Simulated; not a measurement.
# V_F (site 1) in YF3 (Pnma), charge +1

One charge state (+1) of a vacancy in YF3 (Pnma), run in a cell of 64 host atoms with 1 F taken out.

Main program and level: unnamed code; plane-wave PAW DFT, PBEsol; relaxation and single points of a defect supercell at fixed charge in a uniform background.

**1. Starting point**

The cell holds 63 atoms: 16 Y and 47 F. Its edges and angles: a = 9.320 Å, b = 9.320 Å, c = 8.738 Å, α = 90.0°, β = 90.0°, γ = 85.6°. It derives from YF3 (space group Pnma). Nearest the centre at fractional (0.363, 0.387, 0.545): Y37 at 2.28 Å, Y1 at 2.29 Å, Y5 at 2.50 Å, F15 at 2.57 Å, F31 at 2.57 Å, F57 at 2.76 Å, F41 at 2.76 Å, F28 at 2.76 Å. The cell carries charge +1.

Structure file:

```xyz
63
Lattice="6.3310 6.8394 0.0000 -6.3310 6.8394 0.0000 0.0000 0.0000 8.7381" Properties=species:S:1:pos:R:3 pbc="T T T"
Y    -2.3368    5.1295    4.1010
Y     3.9943    5.1295    4.1010
Y    -0.8287    1.7098    1.9165
Y    -0.8287    8.5492    1.9165
Y     0.8287    5.1295    2.4525
Y     0.8287   11.9689    2.4525
Y    -3.9943    8.5492    0.2680
Y     2.3368    8.5492    0.2680
F     1.0450    2.9878    1.6515
F     1.0450    9.8272    1.6515
F     2.1205    3.8515    3.8360
F     2.1205   10.6909    3.8360
F    -2.1205    7.2712    0.5330
F     4.2105    7.2712    0.5330
F    -1.0450    6.4075    2.7175
F     5.2860    6.4075    2.7175
F    -3.0192    8.5492    2.5753
F     3.3118    8.5492    2.5753
F    -0.1463    5.1295    0.3908
F    -0.1463   11.9689    0.3908
F     0.1463    1.7098    3.9782
F     0.1463    8.5492    3.9782
F    -3.3118    5.1295    1.7937
F     3.0192    5.1295    1.7937
F    -5.2860    7.2712    1.6515
F     1.0450    7.2712    1.6515
F    -4.2105    6.4075    3.8360
F     2.1205    6.4075    3.8360
F    -2.1205    2.9878    0.5330
F    -2.1205    9.8272    0.5330
F    -1.0450    3.8515    2.7175
F    -1.0450   10.6909    2.7175
Y    -2.3368    5.1295    8.4700
Y     3.9943    5.1295    8.4700
Y    -0.8287    1.7098    6.2855
Y    -0.8287    8.5492    6.2855
Y     0.8287    5.1295    6.8216
Y     0.8287   11.9689    6.8216
Y    -3.9943    8.5492    4.6370
Y     2.3368    8.5492    4.6370
F     1.0450    2.9878    6.0206
F     1.0450    9.8272    6.0206
F     2.1205    3.8515    8.2051
F     2.1205   10.6909    8.2051
F    -2.1205    7.2712    4.9020
F     4.2105    7.2712    4.9020
F    -1.0450    6.4075    7.0865
F     5.2860    6.4075    7.0865
F    -3.0192    8.5492    6.9444
F     3.3118    8.5492    6.9444
F    -0.1463   11.9689    4.7598
F     0.1463    1.7098    8.3472
F     0.1463    8.5492    8.3472
F    -3.3118    5.1295    6.1627
F     3.0192    5.1295    6.1627
F    -5.2860    7.2712    6.0206
F     1.0450    7.2712    6.0206
F    -4.2105    6.4075    8.2051
F     2.1205    6.4075    8.2051
F    -2.1205    2.9878    4.9020
F    -2.1205    9.8272    4.9020
F    -1.0450    3.8515    7.0865
F    -1.0450   10.6909    7.0865
```

The host's dielectric constants go in as inputs: (2.82, 2.74, 2.68) for the electrons alone, (10.04, 9.91, 15.72) with the ions, from a response run on this crystal (DFPT, PBEsol) at that run's own cell.

The cell's shortest repeat is 8.7 Å.

**2. Relaxation, PBEsol**

Each atom starts 0.05 Å or so off its site in a random direction: a symmetric start keeps its symmetry, and would miss off-centre moves and Jahn–Teller distortions. Forces are taken at one point at (¼, ¼, ¼). The cell holds 1 electron fewer than the neutral one, with a uniform background that keeps it neutral on the whole.

The input, qp1.relax/input.yaml:

```yaml
crystal:
  lattice:
    - [6.33103595, 6.83936158, 0.0]
    - [-6.33103595, 6.83936158, 0.0]
    - [0.0, 0.0, 4.36903083]
  atoms:
    - { symbol: "Y", position: [0.19045052, 0.55954948, 0.93865484] }
    - { symbol: "Y", position: [0.69045052, 0.05954948, 0.93865484] }
    - { symbol: "Y", position: [0.05954948, 0.19045052, 0.43865484] }
    - { symbol: "Y", position: [0.55954948, 0.69045052, 0.43865484] }
    - { symbol: "Y", position: [0.44045052, 0.30954948, 0.56134516] }
    - { symbol: "Y", position: [0.94045052, 0.80954948, 0.56134516] }
    - { symbol: "Y", position: [0.30954948, 0.94045052, 0.06134516] }
    - { symbol: "Y", position: [0.80954948, 0.44045052, 0.06134516] }
    - { symbol: F, position: [0.30095837, 0.13589913, 0.3780092] }
    - { symbol: F, position: [0.80095837, 0.63589913, 0.3780092] }
    - { symbol: F, position: [0.44904163, 0.11410087, 0.8780092] }
    - { symbol: F, position: [0.94904163, 0.61410087, 0.8780092] }
    - { symbol: F, position: [0.36410087, 0.69904163, 0.1219908] }
    - { symbol: F, position: [0.86410087, 0.19904163, 0.1219908] }
    - { symbol: F, position: [0.38589913, 0.55095837, 0.6219908] }
    - { symbol: F, position: [0.88589913, 0.05095837, 0.6219908] }
    - { symbol: F, position: [0.38655222, 0.86344778, 0.58945129] }
    - { symbol: F, position: [0.88655222, 0.36344778, 0.58945129] }
    - { symbol: F, position: [0.36344778, 0.38655222, 0.08945129] }
    - { symbol: F, position: [0.86344778, 0.88655222, 0.08945129] }
    - { symbol: F, position: [0.13655222, 0.11344778, 0.91054871] }
    - { symbol: F, position: [0.63655222, 0.61344778, 0.91054871] }
    - { symbol: F, position: [0.11344778, 0.63655222, 0.41054871] }
    - { symbol: F, position: [0.61344778, 0.13655222, 0.41054871] }
    - { symbol: F, position: [0.11410087, 0.94904163, 0.3780092] }
    - { symbol: F, position: [0.61410087, 0.44904163, 0.3780092] }
    - { symbol: F, position: [0.13589913, 0.80095837, 0.8780092] }
    - { symbol: F, position: [0.63589913, 0.30095837, 0.8780092] }
    - { symbol: F, position: [0.05095837, 0.38589913, 0.1219908] }
    - { symbol: F, position: [0.55095837, 0.88589913, 0.1219908] }
    - { symbol: F, position: [0.19904163, 0.36410087, 0.6219908] }
    - { symbol: F, position: [0.69904163, 0.86410087, 0.6219908] }
  supercell: [1, 1, 2]
  defects: [{ vacancy: 50 }]
total_charge: 1
basis:
  ecutwfc: 420
  xc_grid: 2
hamiltonian:
  xc: pbesol
kpoints:
  mp_grid: { grid: [1, 1, 1], shift: [0.25, 0.25, 0.25] }
scf:
  occupations: { method: fixed }
  max_iter: 80
output:
  forces: true
  charged_corrections: { epsilon: [2.82, 2.74, 2.68], static_epsilon: [10.04, 9.91, 15.72] }
relax:
  f_tol: 0.02
  max_steps: 80
  random_displacement: { amplitude: 0.05, seed: 1649 }
checkpoint:
  write: "../qp1.relax.run"
  compress: false
  write_wavefunctions: true
  write_every: 100000
```

Started as:

```
$ dft run input.yaml --threads 4 --pin off --max-ram 7536MiB --backend cpu --events-out ev --progress --plain --runs-dir out
```

Numbers of over 12 decimals in the logs are rounded to 6 here.

The log of the run:

```text
[... repeated set-up lines and file paths are left out, and long positions are rounded to six places ...]
Engine: dft, aarch64-unknown-linux-gnu
Pseudopotentials: kind: paw
Pseudopotential: Y, paw, valence charge 11, recommended cutoff 420 eV (normal), Y.paw
Pseudopotential: F, paw, valence charge 7, recommended cutoff 420 eV (normal), F.paw
Functional definition: PBEsol
  exchange = pbesol_x
  correlation = pbesol_c
Crystal: 63 atoms, lattice volume = 756.720 Å³
Basis set: ecut = 420 eV, 14795 PW (Γ), exchange–correlation on 128×128×120 points (8 copies of the dense FFT grid, shifted against one another)
Bands: 315, of which v1, the nominal top of the filled ones, is band 252 counted from 1 (251 counted from 0)
Symmetry: 1 space group operations
k-points: 1
Non-local potential: Y, projectors of the file, l = 0: 3, l = 1: 2, l = 2: 2, l = 3: 1
Non-local potential: F, projectors of the file, l = 0: 2, l = 1: 2, l = 2: 1
PAW form: soft (Blöchl's): semilocal exchange-correlation on the pseudo side does not see the compensation charge
PAW frozen core: Y, regenerated for the run's functional, and the local potential with it (the file was generated under x = pbe(κ = 0.804, μ = 0.219515), c = pbe(β = 0.066725))
PAW frozen core: F, regenerated for the run's functional, and the local potential with it (the file was generated under x = pbe(κ = 0.804, μ = 0.219515), c = pbe(β = 0.066725))
PAW one-centre angular grid: Y, 590 points (default); XC on 64 Gauss nodes
PAW one-centre angular grid: F, 110 points (default); XC on 64 Gauss nodes
Initial density: superposition of atomic densities (neutral atoms scaled as one to the charged cell's electrons: chi_scale 0, normalization atom), corrected by the library's trained network
Initial wavefunctions: pseudopotential atomic-orbital guess
Functional: x = pbesol(κ = 0.804, μ = 0.123457), c = pbesol(β = 0.046)
SCF iter   1: F=—  HF=-98480.041206 eV  |F-HF|=—  |Δ(HF+E_count)|=         —  Δρ=1.18e-2  dr2=1.06e0  ethr=1.77e-3  ⟨swp⟩=4.0  Hψ=873  notcnv=0  defer=61
preconditioner: auto → Resta (q_TF=auto, 2.550 Å⁻¹)  ε∞=3.8  [insulator: Δε(μ)=4.888 eV  Ē_g=17.501 eV  n_scr=218 (ndim 8)  ℏωp=29.3 eV  f_vac=0.035  ε∞_Penn≈3.8]
SCF iter   2: F=—  HF=-98479.800479 eV  |F-HF|=—  |Δ(HF+E_count)|=   2.41e-1  Δρ=2.99e-3  dr2=2.17e-1  ethr=2.10e-4  ⟨swp⟩=3.0  Hψ=480  notcnv=0  defer=61
SCF iter   3: F=—  HF=-98479.767289 eV  |F-HF|=—  |Δ(HF+E_count)|=   3.32e-2  Δρ=1.73e-3  dr2=8.53e-2  ethr=4.30e-5  ⟨swp⟩=4.0  Hψ=436  notcnv=0  defer=61
SCF iter   4: F=—  HF=-98479.760870 eV  |F-HF|=—  |Δ(HF+E_count)|=   6.42e-3  Δρ=5.09e-4  dr2=2.95e-3  ethr=1.69e-5  ⟨swp⟩=4.0  Hψ=513  notcnv=0  defer=61
SCF iter   5: F=—  HF=-98479.765312 eV  |F-HF|=—  |Δ(HF+E_count)|=   4.44e-3  Δρ=4.09e-4  dr2=7.62e-4  ethr=5.86e-7  ⟨swp⟩=3.0  Hψ=554  notcnv=0  defer=61
SCF iter   6: F=—  HF=-98479.765453 eV  |F-HF|=—  |Δ(HF+E_count)|=   1.41e-4  Δρ=1.21e-4  dr2=9.06e-5  ethr=1.51e-7  ⟨swp⟩=2.0  Hψ=493  notcnv=0  defer=61
SCF iter   7: F=-98479.765565 eV  HF=-98479.765553 eV  |F-HF|=1.23e-5  |Δ(HF+E_count)|=   9.98e-5  Δρ=2.49e-5  dr2=6.10e-6  ethr=1.98e-9  ⟨swp⟩=2.0  Hψ=1061  notcnv=0
SCF 1 converged in 7 iterations: F = -98479.765565 eV  dr2 = 6.10e-6
  greatest PAW one-centre occupation: 0.993 electrons in one spin orbital (limit 2), on the Y atom at site 37 (counted from 0), in its partial waves of l = 0
relax step   1: F+E_penalty+E_count = -98479.76556508 eV  Δ(F+E_penalty+E_count) = +0.000e0 eV  max|allowed force component| = 2.574e0 eV/Å  Δτ_max = 0.0000 Å  (7 SCF iters, dr2 threshold 1.00e-5 eV, accepted)
[... the SCF cycles and remarks between the steps are left out from here to the last step ...]
relax step   2: F+E_penalty+E_count = -98481.14912047 eV  Δ(F+E_penalty+E_count) = -1.384e0 eV  max|allowed force component| = 1.089e0 eV/Å  Δτ_max = 0.1947 Å  (7 SCF iters, dr2 threshold 1.00e-4 eV, accepted)
relax step   3: F+E_penalty+E_count = -98481.43811343 eV  Δ(F+E_penalty+E_count) = -2.890e-1 eV  max|allowed force component| = 5.304e-2 eV/Å  Δτ_max = 0.1542 Å  (5 SCF iters, dr2 threshold 7.42e-5 eV, accepted)
relax step   4: F+E_penalty+E_count = -98481.43812415 eV  Δ(F+E_penalty+E_count) = -1.072e-5 eV  max|allowed force component| = 5.258e-2 eV/Å  Δτ_max = 0.0000 Å  (4 SCF iters, accepted)
SCF iter   1: F=—  HF=-98481.440143 eV  |F-HF|=—  |Δ(HF+E_count)|=         —  Δρ=7.51e-4  dr2=2.54e-3  ethr=3.89e-6  ⟨swp⟩=5.0  Hψ=626  notcnv=0  defer=61
SCF iter   2: F=—  HF=-98481.439554 eV  |F-HF|=—  |Δ(HF+E_count)|=   5.90e-4  Δρ=3.58e-4  dr2=5.48e-4  ethr=5.03e-7  ⟨swp⟩=2.0  Hψ=516  notcnv=0  defer=61
SCF iter   3: F=—  HF=-98481.439439 eV  |F-HF|=—  |Δ(HF+E_count)|=   1.15e-4  Δρ=7.85e-5  dr2=2.86e-5  ethr=1.09e-7  ⟨swp⟩=2.0  Hψ=447  notcnv=0  defer=58
SCF iter   4: F=—  HF=-98481.440695 eV  |F-HF|=—  |Δ(HF+E_count)|=   1.26e-3  Δρ=3.25e-5  dr2=5.21e-6  ethr=5.67e-9  ⟨swp⟩=2.0  Hψ=494  notcnv=0  defer=57
SCF iter   5: F=—  HF=-98481.440695 eV  |F-HF|=—  |Δ(HF+E_count)|=   2.23e-7  Δρ=7.05e-6  dr2=3.79e-7  ethr=1.03e-9  ⟨swp⟩=2.0  Hψ=449  notcnv=0  defer=57
SCF iter   6: F=-98481.440695 eV  HF=-98481.440695 eV  |F-HF|=3.92e-8  |Δ(HF+E_count)|=   1.43e-7  Δρ=3.75e-6  dr2=6.60e-8  ethr=1.98e-11  ⟨swp⟩=4.0  Hψ=959  notcnv=0
SCF 5 converged in 6 iterations: F = -98481.440695 eV  dr2 = 6.60e-8
relax step   5: F+E_penalty+E_count = -98481.44069482 eV  Δ(F+E_penalty+E_count) = -2.571e-3 eV  max|allowed force component| = 6.306e-3 eV/Å  Δτ_max = 0.0104 Å  (6 SCF iters, accepted)
NSCF: frozen V_eff on 1 k-points
the band table was solved once a step of the walk had ended and its energy, with any forces and stress, was formed, with the checks that follow a solve (1328 applications of the Hamiltonian). They found nothing against the state; [...]
SCF converged after 6 iterations
Free energy (F): -98481.440695 eV
Harris-Foulkes:  -98481.440695 eV  (|F-HF|=3.92e-8)
Internal energy: -98481.440695 eV  (E = F + TS)
E sigma→0 (E₀):  -98481.440695 eV
Fermi energy:    5.470692 eV
--- Per-component energies (eV) ---
  E_band       = -2588.934454
  E_kinetic    = 14579.794098
  E_local      = -32853.345192  (includes V_loc(G=0)·N_el)
  E_nonlocal   = 4280.055025
  E_hartree    = 11669.345815
  E_xc         = -6464.788722
  E_vxc        = -7966.508133  (∫ρ·V_xc dr)
  E_paw        = -53477.641285  (= ΣΔE_a)
  E_vpaw       = -3967.713506  (= ΣTr[D̂ρ^β])
  E_aug_tail   = 0.096167  (compensation charges beyond the density's cutoff)
  E_ewald      = -36219.331770
  E_core_change = 4.375168  (= ΣΔE_core)
  E_smearing   = -0.000000  (= −TS)
  E_closure    = 0.000000  (closes the sum)
  E_deformation_potential = 16.824090  (in the stress; not in F)
  Σ components = -98481.440695   (vs F -98481.440695, Δ=0.00e0)
--- Forces (eV/Å), atoms counted from 1 ---
  atom   1  Y      0.00454086    -0.00004427     0.00056244
  atom   2  Y     -0.00630502     0.00025324     0.00144616
  [... 2 atoms left out ...]
  atom   5  Y     -0.00312044    -0.00010983     0.00343729
  [... 5 atoms left out ...]
  atom  11  F     -0.00073804     0.00039951    -0.00035164
  [... 3 atoms left out ...]
  atom  15  F     -0.00062281    -0.00054298     0.00118955
  [... 12 atoms left out ...]
  atom  28  F     -0.00070125    -0.00042774     0.00022409
  [... 2 atoms left out ...]
  atom  31  F     -0.00124281    -0.00021153     0.00128167
  [... 5 atoms left out ...]
  atom  37  Y     -0.00154377     0.00118809    -0.00280066
  [... 3 atoms left out ...]
  atom  41  F     -0.00068549    -0.00048794    -0.00047936
  [... 5 atoms left out ...]
  atom  47  F      0.00031088    -0.00051131     0.00000533
  [... 9 atoms left out ...]
  atom  57  F     -0.00076189     0.00049459    -0.00101099
  [... 6 atoms left out ...]
  max |Σ_I F_I| component: 5.38e-5 eV/Å
--- Charged-cell corrections in eV (Makov–Payne, q = +1.000 e, ε = [10.040, 9.910, 15.720]) ---
  F (periodic)     = -98481.440695  (uncorrected; the corrections below are reported, never added to it)
  E_corr1          = +0.187644  (monopole, q²α_M/2ε̄L, of the cell on which ε is isotropic)
  F Makov-Payne    = -98481.253050  (F + E_corr1; no measured alignment; for a localised charge, not one spread in a band: unchecked)
  no potential alignment in this run, which stands beside a crystal: run the host's input off dft write-host-input, and read the two finished runs by dft place-levels (neither reads a slab, a wire or a sheet, whose cell leaves a vacuum)
--- Band table (eV) ---
  k-point 0: bands = ["-33.2362", "-33.2337", "-33.0397", "-33.0236", [... 307 left out ...] "15.4524", "15.4823", "15.5152", "15.5347"]
--- Relaxed structure (5 steps of the walk, 5 accepted, 0 SCFs on fresh bases) ---
  F+E_penalty+E_count = -98481.44069482 eV   max|allowed force component| = 6.306e-3 eV/Å
  atoms:
    - { symbol: Y, position: [0.178871, 0.571370, 0.458603] }
    - { symbol: Y, position: [0.689166, 0.061073, 0.471994] }
    [... 2 atoms left out ...]
    - { symbol: Y, position: [0.449136, 0.301118, 0.260822] }
    [... 5 atoms left out ...]
    - { symbol: F, position: [0.446775, 0.121242, 0.436782] }
    [... 3 atoms left out ...]
    - { symbol: F, position: [0.393903, 0.534316, 0.332436] }
    [... 12 atoms left out ...]
    - { symbol: F, position: [0.629005, 0.303452, 0.436780] }
    [... 2 atoms left out ...]
    - { symbol: F, position: [0.215969, 0.356360, 0.332423] }
    [... 5 atoms left out ...]
    - { symbol: Y, position: [0.444978, 0.305246, 0.800043] }
    [... 3 atoms left out ...]
    - { symbol: F, position: [0.306903, 0.147439, 0.683153] }
    [... 5 atoms left out ...]
    - { symbol: F, position: [0.382570, 0.548435, 0.803250] }
    [... 9 atoms left out ...]
    - { symbol: F, position: [0.602815, 0.443308, 0.683187] }
    [... 6 atoms left out ...]
```

It took 44 s on 4 threads of Arm Neoverse V2, shared host; peak memory 1.6 GiB; 2.8 min of CPU time.

Relaxation path:

```csv
step,energy less that of the first step (eV),largest force component (eV/Å)
1,0.0000,2.5738
2,-1.3836,1.0893
3,-1.6725,0.0530
4,-1.6726,0.0526
5,-1.6751,0.0063
```

The atoms that moved most (Å, from the sites as typed, ahead of the random displacement, the mean shift of all atoms taken out):

| atom | dx | dy | dz | length |
| --- | --- | --- | --- | --- |
| F31 | 0.157 | 0.061 | 0.188 | 0.252 |
| F15 | 0.157 | -0.061 | 0.188 | 0.252 |
| Y5 | 0.110 | 0.000 | -0.173 | 0.205 |
| Y37 | 0.057 | 0.000 | 0.170 | 0.179 |
| Y1 | -0.147 | 0.000 | -0.093 | 0.174 |
| F41 | -0.034 | 0.118 | -0.051 | 0.133 |
| F57 | -0.034 | -0.118 | -0.050 | 0.133 |
| F29 | 0.043 | 0.064 | 0.047 | 0.090 |

The largest force component ends at 0.0063 eV/Å, within the tolerance of 0.02 eV/Å. The energy fell by 1.68 eV, counted from the randomly displaced start.

The atoms nearest to the centre after the run:

```csv
atom,distance (Å)
F31,2.339
F15,2.341
Y1,2.457
Y37,2.458
F41,2.625
F57,2.627
F11,2.704
F28,2.705
Y5,2.707
F62,2.729
F47,2.730
```

[end of part 1 of 2]

[Logs are printed without paths, hosts, clocks, repeated set-up lines and the standing remarks that a program may print on its own settings, such as how far it seeks lower states.]

[Hosts, paths, dates, database ids (printed as entryN), source tags and the programs' standing remarks are cut or masked in the printed files.]

[A defect's name tells the site on which it was built; relaxed atoms can leave that site.]

[For some hosts the program warned that the k-mesh of the response run may be too coarse for force constants and the static dielectric constant; such warnings are not shown here.]
